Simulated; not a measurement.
## Sn: convergence and level of theory in optics

Aim: to see which settings the spectrum of Sn depends on, and what each costs. The cell comes from an older database entry, whose edges can differ from later determinations, mostly by under a per cent.

Main program and level: unnamed code; DFT, PBE, plane-wave PAW, default files, scalar-relativistic, independent-particle optical response without local fields.

This is a report of a sequence of runs, with most program output left out.

The database entry behind the starting cell differs from later determinations by our own check (about 0.3 % short, nanocrystals), so it need not match the best structure at ambient conditions.

### 1. The structure

It takes space group Fd-3m (No. 227, cubic). Conventional cell: a = 6.467 Å, b = 6.467 Å, c = 6.467 Å, α = 90.00°, β = 90.00°, γ = 90.00°. Sn has 4 Sn at 2.80 Å nearest.

Coordinates:

```cif
data_structure
_symmetry_space_group_name_H-M 'Fd-3m:1'
_symmetry_Int_Tables_number 227
_cell_length_a 6.4667
_cell_length_b 6.4667
_cell_length_c 6.4667
_cell_angle_alpha 90.000
_cell_angle_beta 90.000
_cell_angle_gamma 90.000
_cell_volume 270.42
loop_
_atom_site_label
_atom_site_type_symbol
_atom_site_symmetry_multiplicity
_atom_site_Wyckoff_symbol
_atom_site_fract_x
_atom_site_fract_y
_atom_site_fract_z
_atom_site_occupancy
Sn1 Sn 8 a 0.25000 0.25000 0.25000 1
```

### 2. Spectrum

The spectrum is a sum over vertical transitions between filled and empty bands at the fixed density, so many empty bands are needed.

File input.yaml:

```yaml
crystal:
  lattice:
    - [0.0, 3.2333428, 3.2333428]
    - [3.2333428, 0.0, 3.2333428]
    - [3.2333428, 3.2333428, 0.0]
  atoms:
    - { symbol: Sn, position: [0.75, 0.75, 0.75] }
    - { symbol: Sn, position: [0.5, 0.5, 0.5] }
kpoints:
  mp_grid: { grid: [8, 8, 8] }
scf:
  occupations: { method: fermi_dirac, width: 0.05 }
hamiltonian:
  xc: pbe
  pseudopotentials: { kind: paw }
output:
  optics:
    e_range: [0, 20]
    de: 0.05
    sigma: 0.1
    drude_damping: 0.03
    nscf_kmesh: { grid: [10, 10, 10] }
    bands: { spectra_wanted_up_to: 20 }
```

The run is started by

```
$ dft run input.yaml --threads 4 --pin off --max-ram 8192MiB --backend cpu --events-out ev --progress --plain --runs-dir out
```

Wall time 12 s (4 threads of AMD EPYC 9R14 (Zen 4), shared host); peak memory 1 GiB; 46 s of CPU time.

Numbers from this step:

```
main peak of the optical conductivity above 1 eV, first axis : 3.252 eV
centre of weight of the strongest loss peak in the window    : 13.09 eV
Drude plasma energy, first axis                              : 0.8680 eV
bands summed                                                 : 51
spectra valid up to                                          : 31.14 eV
program's estimate of the k-sum error in Im epsilon          : 0.22 %
electrons in the f-sum                                       : 20.43
```

The Im ε, any direction has structure finer than the step of the table below, so its rows give means over 0.5 eV, whole bins alone (the curve runs from 0.3 to 20 eV). Peaks (eV: height): 1.25: 26.4, 3.25: 35.6.

The Im ε, any direction by photon energy; means over each step:

photon energy (eV), Im ε, any direction and a bar:
```
      1.0       16.9 ###################
      1.5       21.3 #########################
      2.0       15.0 #################
      2.5       18.4 #####################
      3.0       26.1 ##############################
      3.5       21.3 ########################
      4.0       12.0 ##############
      4.5        9.7 ###########
      5.0        5.5 ######
      5.5        3.7 ####
      6.0        2.6 ###
      6.5        2.2 ##
      7.0        2.1 ##
      7.5        1.6 ##
      8.0        1.3 #
      8.5        1.1 #
      9.0        0.8 #
      9.5        0.7 #
     10.0        0.6 #
     10.5        0.5 #
     11.0        0.4 
     11.5        0.3 
     12.0        0.3 
     12.5        0.3 
     13.0        0.2 
     13.5        0.2 
     14.0        0.2 
     14.5        0.1 
     15.0        0.1 
     15.5        0.1 
     16.0        0.1 
     16.5        0.1 
     17.0        0.1 
     17.5        0.1 
     18.0        0.0 
     18.5        0.0 
     19.0        0.0 
     19.5        0.0
```

### 3. Functional LDA

Another local or semilocal functional on the same cell shows how much of the result is the choice of functional.

This step: DFT, LDA, plane-wave PAW, default files, scalar-relativistic, independent-particle optical response without local fields.

input.yaml: that of step 2 with these lines changed.

```diff
@@ -13,3 +13,3 @@
 hamiltonian:
-  xc: pbe
+  xc: lda
   pseudopotentials: { kind: paw }
```

Run time: 12 s. Hardware: 4 threads; peak memory 1 GiB.

Read-outs, printed or worked out from the files:

| Item | Value |
| --- | --- |
| main peak of the optical conductivity above 1 eV, first axis | 3.187 eV |
| centre of weight of the strongest loss peak in the window | 13.03 eV |
| Drude plasma energy, first axis | 1.237 eV |
| spectra valid up to | 31.08 eV |
| electrons in the f-sum | 20.59 |

The Im ε has structure finer than the step of the table below, so its rows give means over 0.5 eV, whole bins alone (the curve runs from 0.3 to 20 eV). Peaks (eV: height): base run 1.25: 26.4, 3.25: 35.6; functional LDA 1.10: 27.7, 3.20: 36.0.

The runs together. The Im ε by photon energy; means over each step:

| photon energy (eV) | base run | functional LDA |
| --- | --- | --- |
| 1.0 | 16.9 | 22.0 |
| 1.5 | 21.3 | 20.5 |
| 2.0 | 15.0 | 14.8 |
| 2.5 | 18.4 | 19.1 |
| 3.0 | 26.1 | 28.3 |
| 3.5 | 21.3 | 18.8 |
| 4.0 | 12.0 | 11.4 |
| 4.5 | 9.71 | 9.32 |
| 5.0 | 5.49 | 5.30 |
| 5.5 | 3.68 | 3.57 |
| 6.0 | 2.60 | 2.54 |
| 6.5 | 2.19 | 2.13 |
| 7.0 | 2.09 | 2.05 |
| 7.5 | 1.59 | 1.55 |
| 8.0 | 1.25 | 1.23 |
| 8.5 | 1.11 | 1.09 |
| 9.0 | 0.817 | 0.793 |
| 9.5 | 0.666 | 0.664 |
| 10.0 | 0.621 | 0.623 |
| 10.5 | 0.526 | 0.533 |
| 11.0 | 0.403 | 0.407 |
| 11.5 | 0.324 | 0.324 |
| 12.0 | 0.321 | 0.319 |
| 12.5 | 0.266 | 0.268 |
| 13.0 | 0.228 | 0.230 |
| 13.5 | 0.202 | 0.209 |
| 14.0 | 0.169 | 0.173 |
| 14.5 | 0.136 | 0.142 |
| 15.0 | 0.107 | 0.111 |
| 15.5 | 0.0887 | 0.0919 |
| 16.0 | 0.0781 | 0.0802 |
| 16.5 | 0.0760 | 0.0737 |
| 17.0 | 0.0714 | 0.0747 |
| 17.5 | 0.0567 | 0.0592 |
| 18.0 | 0.0472 | 0.0486 |
| 18.5 | 0.0403 | 0.0418 |
| 19.0 | 0.0396 | 0.0414 |
| 19.5 | 0.0399 | 0.0419 |

The conductivity's main peak above 1 eV goes from 3.25 to 3.19 eV, the Drude plasma energy along the first axis goes from 0.868 to 1.24 eV and the centre of weight of the strongest loss peak goes from 13.1 to 13.0 eV, at about the same cost.

### 4. Functional r2SCAN

r2SCAN is a meta-GGA; through the kinetic-energy density it tends to open gaps somewhat over a GGA.

This step: DFT, r2SCAN, plane-wave PAW, default files, scalar-relativistic, independent-particle optical response without local fields.

input.yaml: that of step 3 with these lines changed.

```diff
@@ -13,3 +13,3 @@
 hamiltonian:
-  xc: lda
+  xc: r2scan
   pseudopotentials: { kind: paw }
```

Elapsed: 26 s, on 4 threads; peak memory 1.3 GiB.

This step gave:

```
main peak of the optical conductivity above 1 eV, first axis : 3.558 eV
centre of weight of the strongest loss peak in the window    : 13.55 eV
Drude plasma energy, first axis                              : 0.3636 eV
spectra valid up to                                          : 32.71 eV
program's estimate of the k-sum error in Im epsilon          : 0.11 %
electrons in the f-sum                                       : 21.51
```

The Im ε has structure finer than the step of the table below, so its rows give means over 0.5 eV, whole bins alone (the curve runs from 0.3 to 20 eV). Peaks (eV: height): base run 1.25: 26.4, 3.25: 35.6; functional r2SCAN 1.50: 22.3, 3.55: 32.7.

The runs together. Im ε against photon energy; means over each step:

| photon energy (eV) | base run | functional r2SCAN |
| --- | --- | --- |
| 1.0 | 16.9 | 6.42 |
| 1.5 | 21.3 | 19.0 |
| 2.0 | 15.0 | 15.3 |
| 2.5 | 18.4 | 15.6 |
| 3.0 | 26.1 | 18.6 |
| 3.5 | 21.3 | 26.9 |
| 4.0 | 12.0 | 14.3 |
| 4.5 | 9.71 | 11.4 |
| 5.0 | 5.49 | 7.39 |
| 5.5 | 3.68 | 4.64 |
| 6.0 | 2.60 | 3.21 |
| 6.5 | 2.19 | 2.35 |
| 7.0 | 2.09 | 2.13 |
| 7.5 | 1.59 | 1.92 |
| 8.0 | 1.25 | 1.48 |
| 8.5 | 1.11 | 1.18 |
| 9.0 | 0.817 | 1.07 |
| 9.5 | 0.666 | 0.796 |
| 10.0 | 0.621 | 0.643 |
| 10.5 | 0.526 | 0.598 |
| 11.0 | 0.403 | 0.521 |
| 11.5 | 0.324 | 0.408 |
| 12.0 | 0.321 | 0.328 |
| 12.5 | 0.266 | 0.312 |
| 13.0 | 0.228 | 0.280 |
| 13.5 | 0.202 | 0.236 |
| 14.0 | 0.169 | 0.203 |
| 14.5 | 0.136 | 0.163 |
| 15.0 | 0.107 | 0.152 |
| 15.5 | 0.0887 | 0.112 |
| 16.0 | 0.0781 | 0.0935 |
| 16.5 | 0.0760 | 0.0810 |
| 17.0 | 0.0714 | 0.0748 |
| 17.5 | 0.0567 | 0.0790 |
| 18.0 | 0.0472 | 0.0644 |
| 18.5 | 0.0403 | 0.0529 |
| 19.0 | 0.0396 | 0.0449 |
| 19.5 | 0.0399 | 0.0386 |

The conductivity's main peak above 1 eV goes from 3.25 to 3.56 eV, the Drude plasma energy along the first axis goes from 0.868 to 0.364 eV and the centre of weight of the strongest loss peak goes from 13.1 to 13.6 eV, at 2.1 times the base run's time.

### 5. Spin-orbit coupling

Does spin-orbit coupling matter here? It needs spinor wave functions, so it costs several times more.

This step: DFT, PBE, plane-wave PAW, default files, with spin-orbit coupling, independent-particle optical response without local fields.

input.yaml: that of step 4 with these lines changed.

```diff
@@ -13,4 +13,7 @@
 hamiltonian:
-  xc: r2scan
-  pseudopotentials: { kind: paw }
+  xc: pbe
+  pseudopotentials: { kind: paw_fr }
+magnetization:
+  noncollinear: true
+  spin_orbit: true
 output:
```

Run time: 100 s. Hardware: 4 threads; peak memory 2.3 GiB.

Read-outs, printed or worked out from the files:

```
main peak of the optical conductivity above 1 eV, first axis : 3.257 eV
centre of weight of the strongest loss peak in the window    : 13.10 eV
Drude plasma energy, first axis                              : 1.143 eV
bands summed                                                 : 100
spectra valid up to                                          : 29.61 eV
program's estimate of the k-sum error in Im epsilon          : 0.14 %
electrons in the f-sum                                       : 19.95
```

The Im ε has structure finer than the step of the table below, so its rows give means over 1 eV, whole bins alone (the curve runs from 0.3 to 20 eV). Peaks (eV: height): base run 1.2: 26.4, 3.2: 35.6; spin-orbit coupling 1.4: 21.4, 3.2: 34.9.

The runs together. The Im ε by photon energy; means over each step:

| photon energy (eV) | base run | spin-orbit coupling |
| --- | --- | --- |
| 1 | 15.8 | 15.9 |
| 2 | 16.5 | 16.5 |
| 3 | 24.7 | 24.3 |
| 4 | 12.7 | 12.5 |
| 5 | 5.75 | 5.83 |
| 6 | 2.67 | 2.74 |
| 7 | 2.03 | 2.05 |
| 8 | 1.27 | 1.27 |
| 9 | 0.860 | 0.883 |
| 10 | 0.610 | 0.617 |
| 11 | 0.410 | 0.414 |
| 12 | 0.308 | 0.313 |
| 13 | 0.233 | 0.236 |
| 14 | 0.169 | 0.172 |
| 15 | 0.107 | 0.110 |
| 16 | 0.0790 | 0.0811 |
| 17 | 0.0699 | 0.0716 |
| 18 | 0.0477 | 0.0496 |
| 19 | 0.0397 | 0.0408 |

The conductivity's main peak above 1 eV hardly moves (3.252 to 3.257 eV), the Drude plasma energy along the first axis goes from 0.868 to 1.14 eV and the centre of weight of the strongest loss peak stays at 13.1 eV, at 8.3 times the base run's time.

### 6. Runs side by side

Times are for 4 threads of AMD EPYC 9R14 (Zen 4), shared host. The series side by side:

| no. | run | Drude plasma energy, first axis (eV) | main peak of the optical conductivity above 1 eV, first axis (eV) | centre of weight of the strongest loss peak in the window (eV) | time | memory (GiB) |
| --- | --- | --- | --- | --- | --- | --- |
| 1 | spectrum | 0.8680 | 3.252 | 13.09 | 12 s | 1.0 |
| 2 | functional LDA | 1.237 | 3.187 | 13.03 | 12 s | 1.0 |
| 3 | functional r2SCAN | 0.3636 | 3.558 | 13.55 | 26 s | 1.3 |
| 4 | spin-orbit coupling | 1.143 | 3.257 | 13.10 | 100 s | 2.3 |

### 7. What came out

```json
{"main peak of the optical conductivity above 1 eV, first axis": "3.25 eV", "Drude plasma energy, first axis": "0.868 eV", "centre of weight of the strongest loss peak in the window, first axis": "13.1 eV"}
```

The Drude plasma energy along the first axis moves most in “functional r2SCAN” (-58 %), “functional LDA” (+43 %) and “spin-orbit coupling” (+32 %). Along x the bare Drude plasma energy is 0.9 eV; Re ε first rises through zero at 0.17 eV, far lower, because interband transitions screen the carriers. Im ε is 8.9 there, so the loss peak at that energy is weak. Across the runs of step 6 the Drude plasma energy, first axis runs from 0.364 eV (functional r2SCAN) to 1.24 eV (functional LDA), while the wall time spans a factor of 8.3. In the base run ε includes the program's bounded estimate of what the bands above those summed add. The carriers' damping of 0.03 eV is typed, not computed; at 0.8 eV the carriers give 1 % of Im ε along the first axis; the rest comes from the sum over bands, which at low energy also holds close bands and the noise of the mesh. Spin-orbit coupling is left out of the base run although heavy atoms are present. Bands touch or overlap by little at this level, so the carriers are few and their weight hangs on smearing, mesh and functional. The Fermi-Dirac width of 0.05 eV acts as an electron temperature of 580 K in the carriers' term.

[Logs are printed without paths, hosts, clocks, repeated set-up lines and the standing remarks that a program may print on its own settings, such as how far it seeks lower states.]

[Hosts, paths, dates, database ids (printed as entryN), source tags and the programs' standing remarks are cut or masked in the printed files.]
